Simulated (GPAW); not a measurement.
Two runs on Ga2O3 (C2/m).

```xyz
10
Lattice="6.1070 -1.5185 0.0000 6.1070 1.5185 0.0000 -1.3860 0.0000 5.6300" Properties=species:S:1:pos:R:3 pbc="T T T"
Ga    0.0041    0.0000    4.4736
Ga   10.8240    0.0000    1.1564
Ga    7.6096    0.0000    1.7679
Ga    3.2184    0.0000    3.8621
O     1.8570    0.0000    0.6182
O     8.9710    0.0000    5.0118
O     1.3361    0.0000    3.1708
O     9.4919    0.0000    2.4592
O     5.7013    0.0000    1.4447
O     5.1267    0.0000    4.1853
```

The cell and positions come from the Crystallography Open Database and are kept as given unless a step says otherwise.

The first (GPAW, G0W0 on PBE, PAW, 4×4×4 mesh, 163 bands, screening to 78 eV, Godby-Needs plasmon pole) moved the gap on the mesh from 2.43 eV to 4.36 eV.

Question: What gap does the second give (GPAW, G0W0 on PBE, PAW, 4×4×4 mesh, 163 bands, screening to 78 eV, full frequency, Hilbert transform)?

4.36 eV, that is −0.01 eV from the first. These two treatments agree here; that need not hold for other pole counts or grids.

These stock PAW sets were not made for GW; the filled d or f shell of Ga lies in the frozen core, which bears on start and correction.

In the G0W0 run levels were corrected at 2 k points alone, so a gap called «on the mesh» is the least over those, and an edge elsewhere would be missed.

Measured cost of this study's runs, whether or not they are used above (GPAW, PBE, Ga2O3, 10 atoms, cutoff 600 eV), all on 4 MPI ranks of Arm Neoverse V2, shared host:

| run | k-mesh | bands | screening cutoff | frequencies | wall time |
| --- | --- | --- | --- | --- | --- |
| SCF | 8×8×4 | – | – | – | 83 s |
| states at fixed density | 4×4×4 | 361 | – | – | 5.4 min |
| G0W0 | 4×4×4 | 163 | 78 eV | plasmon pole | 12 min |
| G0W0 | 4×4×4 | 163 | 78 eV | full frequency | 13 min |

Each time is that of one step. Some steps read the files of earlier runs, which need not all be listed here.

[Paths, hosts, dates, memory and timing lines, banners, echoed tables and standing remarks are left out of the program output.]

[Logs are printed without paths, hosts, clocks, repeated set-up lines and the standing remarks that a program may print on its own settings, such as how far it seeks lower states.]

[Runs of the session that timed out or met a known fault of the program may be left out.]

[Hosts, paths, dates, database ids (printed as entryN), source tags and the programs' standing remarks are cut or masked in the printed files.]
